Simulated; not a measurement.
# InAgTe2: unfolded bands, part 2 of 2

Wanted: the spectral function A(k,E) of InAgTe2 along the parent's path. Spin–orbit coupling is left out of the bands unless a step names it.

DFT, PBEsol, plane-wave PAW, default files, scalar-relativistic.

So far: Starting point; Unfolding onto the small cell.

**2. Unfolding onto the small cell (continued)**

Maxima picked by a test of local sharpness, so broad peaks and shoulders can be missing; peaks within 0.45 eV of a curve's cut are left out. Valence peaks, by row:

| photon energy (eV) | binding energy (eV) | height (% of the maximum within 13 eV) | main shell | its share (%) |
| --- | --- | --- | --- | --- |
| 21.2 | 3.788 | 100 | Ag 4d | 61.61 |
| 21.2 | 1.388 | 55.64 | Te 5p | 83.72 |
| 40.8 | 14.69 | 48.71 | In 4d | 99.61 |
| 40.8 | 3.738 | 100 | Ag 4d | 97.85 |
| 600 | 14.69 | 99.56 | In 4d | 99.4 |
| 600 | 10.94 | 12.09 | Te 5s | 49.88 |
| 600 | 3.738 | 100 | Ag 4d | 93.76 |
| 1487 | 14.69 | 103 | In 4d | 99.05 |
| 1487 | 10.89 | 17.55 | Te 5s | 62.29 |
| 1487 | 3.738 | 100 | Ag 4d | 88.75 |
| 8048 | 14.69 | 75.52 | In 4d | 92.2 |
| 8048 | 10.84 | 92.06 | Te 5s | 89.55 |
| 8048 | 5.638 | 36.24 | In 5s | 38.98 |
| 8048 | 3.788 | 100 | Ag 4d | 53.66 |
| 8048 | 1.588 | 61.72 | Te 5p | 71.02 |

Shapes are the site's partial DOS without matrix elements, which overweights lines from ligand s bands. Intensity, Ag L-beta2 against emission energy less the core level's binding energy, zero at the valence-band maximum; read off at these points:

emission energy less the core level's binding energy (eV), intensity, Ag L-beta2 (% of the unpolarised maximum) and a bar:
```
   -16.00        1.4 
   -15.50        1.5 
   -15.00        1.7 
   -14.50        1.9 
   -14.00        2.0 
   -13.50        2.3 
   -13.00        2.6 
   -12.50        2.9 
   -12.00        3.3 #
   -11.50        3.8 #
   -11.00        4.3 #
   -10.50        4.8 #
   -10.00        5.4 #
    -9.50        6.2 #
    -9.00        7.2 ##
    -8.50        8.5 ##
    -8.00       10.4 ###
    -7.50       12.9 ####
    -7.00       16.6 #####
    -6.50       21.8 ######
    -6.00       29.5 #########
    -5.50       40.9 ############
    -5.00       57.3 #################
    -4.50       78.2 #######################
    -4.00       95.9 #############################
    -3.66      100.0 ##############################
    -3.50       98.9 ##############################
    -3.00       86.6 ##########################
    -2.50       69.2 #####################
    -2.00       54.3 ################
    -1.50       43.0 #############
    -1.00       34.1 ##########
    -0.50       26.5 ########
     0.00       20.2 ######
     0.50       15.3 ####
     1.00       11.8 ###
```

Window up to 5.4 eV. Shell moments, by row:

| element | shell | occupied states an atom | centre of occupied part (eV) | rms width of occupied part (eV) | centre up to the window's top (eV) | rms width up to the window's top (eV) |
| --- | --- | --- | --- | --- | --- | --- |
| Te | 5s | 1.71 | -10.33 | 2.475 | -8.719 | 4.924 |
| Te | 5p | 4.434 | -2.705 | 1.869 | -1.47 | 3.001 |
| In | 5s | 1.137 | -6.534 | 2.708 | -3.013 | 4.834 |
| In | 5p | 1.788 | -4.946 | 3.703 | 0.4397 | 4.841 |
| In | 4d | 9.986 | -14.58 | 0.8844 | -14.57 | 1.026 |
| Ag | 5s | 0.6697 | -4.71 | 3.135 | 0.394 | 4.573 |
| Ag | 5p* | 0.2207 | -2.458 | 2.373 | 3.955 | 2.015 |
| Ag | 4d | 9.902 | -3.472 | 1.042 | -3.428 | 1.169 |

Shapes are the site's partial DOS without matrix elements, which overweights lines from ligand s bands. Emission peaks, by row:

| line | energy (eV) | height (%) |
| --- | --- | --- |
| Ag L-beta2 | -3.688 | 100 |

Recipe: projected DOS times atomic cross section and asymmetry factor (linear light, 30° from the polarisation), occupied states only, Fermi edge at 300 K, a Lorentzian width of 0.2 eV growing by 0.08 eV per eV of binding energy, and a resolution of 0.45 eV. Curves are cut 10 eV under the photon energy, above any shell that the free atom's threshold puts out of reach, or at the lower edge of the window: 11.2 eV at 21.2 eV, 16.3 eV at 40.8 eV, 16.3 eV at 600 eV, 16.3 eV at 1486.7 eV and 16.3 eV at 8047.8 eV. A star in tables and legends marks shells that hold the states left over by the projection (0.6 % of the filled ones), a stand-in for orbitals that the files don't project on. Matrix elements of the solid and inelastic losses aren't modelled, nor non-dipole terms, which matter above 3 keV.

Share of each shell in the spectrum's area (%), by photon energy:

| shell | 21.2 eV | 40.8 eV | 600 eV | 1486.7 eV | 8047.8 eV |
| --- | --- | --- | --- | --- | --- |
| Te 5s | 0.3 | 0.5 | 3.4 | 5.7 | 28.4 |
| Te 5p | 61.7 | 3.1 | 5.8 | 10.2 | 26.7 |
| In 5s | 0.0 | 0.1 | 0.7 | 1.1 | 5.5 |
| In 5p | 3.2 | 0.2 | 0.5 | 0.8 | 1.8 |
| In 4d | 0.0 | 37.4 | 51.5 | 48.8 | 22.3 |
| Ag 5s | 0.0 | 0.0 | 0.2 | 0.4 | 1.7 |
| Ag 4d | 34.8 | 58.6 | 37.9 | 33.0 | 13.4 |

Cross sections used, in Mb an electron:

| shell | 21.2 eV | 40.8 eV | 600 eV | 1486.7 eV | 8047.8 eV |
| --- | --- | --- | --- | --- | --- |
| Te 5s | 0.034 | 0.053 | 0.0039 | 8.4e-4 | 3.3e-5 |
| Te 5p | 1.4 | 0.15 | 0.0028 | 6.2e-4 | 1.4e-5 |
| In 5s | 0.0079 | 0.041 | 0.0023 | 5.0e-4 | 1.9e-5 |
| In 5p | 0.37 | 0.050 | 0.0011 | 2.4e-4 | 4.9e-6 |
| In 4d | - | 2.9 | 0.025 | 0.0031 | 1.4e-5 |
| Ag 5s | 0.011 | 0.022 | 0.0013 | 2.7e-4 | 1.0e-5 |
| Ag 4d | 1.9 | 3.6 | 0.018 | 0.0021 | 8.3e-6 |

States with weight above 0.08 nearest the zero at Γ of the zone, within the window kept, -6.3 to 6.2 eV (levels that the program groups as degenerate share a row):

| E (eV) | weight, total |
| --- | --- |
| -3.75 | 0.23 |
| -3.46 | 0.29 |
| -3.43 | 0.50 |
| -3.14 | 0.10 |
| -2.56 | 0.09 |
| -2.21 | 0.08 |
| -0.10 | 1.74 |
| 0.00 | 0.86 |
| 0.32 | 0.82 |
| 3.56 | 1.33 |

States with weight above 0.08 nearest the zero at X of the zone, within the window kept, -6.3 to 6.2 eV (levels that the program groups as degenerate share a row):

| E (eV) | weight, total |
| --- | --- |
| -2.83 | 0.40 |
| -2.75 | 0.17 |
| -2.75 | 0.56 |
| -1.70 | 0.55 |
| -1.30 | 0.10 |
| -0.93 | 0.12 |
| -0.93 | 0.17 |
| 1.88 | 0.53 |
| 2.13 | 0.69 |
| 2.13 | 0.21 |

States with weight above 0.08 nearest the zero at U of the zone, within the window kept, -6.3 to 6.2 eV (levels that the program groups as degenerate share a row):

| E (eV) | weight, total |
| --- | --- |
| -2.83 | 0.55 |
| -2.70 | 0.12 |
| -2.53 | 0.41 |
| -2.10 | 0.18 |
| -1.65 | 0.13 |
| -1.33 | 0.33 |
| -0.84 | 0.16 |
| 1.64 | 0.09 |
| 2.21 | 0.58 |
| 2.79 | 0.14 |

States with weight above 0.08 nearest the zero at K of the zone, within the window kept, -6.3 to 6.2 eV (levels that the program groups as degenerate share a row):

| E (eV) | weight, total |
| --- | --- |
| -3.47 | 0.29 |
| -3.40 | 0.21 |
| -2.92 | 0.58 |
| -2.39 | 0.34 |
| -2.08 | 0.28 |
| -1.94 | 0.15 |
| -1.45 | 0.15 |
| -1.28 | 0.38 |
| 2.23 | 0.66 |
| 2.92 | 0.40 |

At this level the gap is 0.32 eV on the path.

**3. Summary of results**

```yaml
least_gap_of_the_main_run_on_its_meshes_and_path: 0.32 eV
valence_top_among_the_solved_points: 0.00 eV, weight 0.86 at (0.00, 0.00, 0.00) of the small cell's zone
conduction_bottom_among_the_solved_points: 0.32 eV, weight 0.82 at (0.00, 0.00, 0.00) of the small cell's zone
weight_of_the_stored_levels_near_the_edges_6_ev_each_way_at_most_held_by_levels_of_under_half_a_state: 65 %, in 27.8 levels a point
strongest_listed_peak_within_13_ev_of_the_zero_at_1486p7_ev: 3.7 eV binding, mostly Ag 4d
strongest_listed_peak_within_13_ev_of_the_zero_at_21p2_ev: 3.8 eV binding, mostly Ag 4d
ag_4d_centre_of_the_filled_part: -3.47 eV (9.9 states an atom)
```

**Reading.** In InAgTe2, 11 % of the unfolded weight of the stored levels near the edges (6 eV each way at most) lies in levels of weight 0.8 or more, which follow one band of the small cell, and 65 % in levels under 0.5; close or degenerate levels can share a band's weight without a visible splitting, and the cell has a gap of 0.32 eV. At 21.2 eV the valence spectrum has its highest listed peaks within 10.8 eV at 1.4 eV (Te 5p) and 3.8 eV (Ag 4d). At 1486.7 eV the valence spectrum has its highest listed peak within 13 eV at 3.7 eV (Ag 4d), and the deeper In 4d line at 14.7 eV is higher still (without the spin–orbit splitting that a measurement shows). The shell named is the one with most of the intensity, cross sections included, not always the one with most states there. In the main run, from 1486.7 eV towards hard X-rays the Te 5s share grows by 23 points, as its cross section falls more slowly with photon energy than those of the shells it gains on. Semilocal functionals put filled localised shells such as In 4d too near the top of the filled states. Spin–orbit coupling is left out, which matters for the heavy atoms here. Semilocal Kohn–Sham gaps are too small. The cell isn't relaxed at this level (forces up to 0.92 eV/Å). The small cell is a construct: the lattice that results if the sites told apart by the superstructure are taken as alike. No such crystal need exist. Point labels of the unfolded spectra are those of the small cell's ideal zone; band tables of other cells use their own zones, and a strained cell shifts the points a little. In an ordered cell, fractional weights come from the new period, which folds the small cell's bands onto each other and mixes them.

The run (SCF, states at listed k-points, bands and DOS, PBEsol, InAgTe2, 8 atoms, k-mesh 6×6×6, cutoff 420 eV, dense mesh 8×8×8) took 30 s on 4 threads of AMD EPYC 9R45 (Zen 5), shared host.

[Logs are printed without paths, hosts, clocks, repeated set-up lines and the standing remarks that a program may print on its own settings, such as how far it seeks lower states.]

[Hosts, paths, dates, database ids (printed as entryN), source tags and the programs' standing remarks are cut or masked in the printed files.]

[Maps of the electrostatic potential energy from the program leave out the sawtooth potential of an applied field or a dipole correction, so their vacuum need not be flat; work functions include it.]
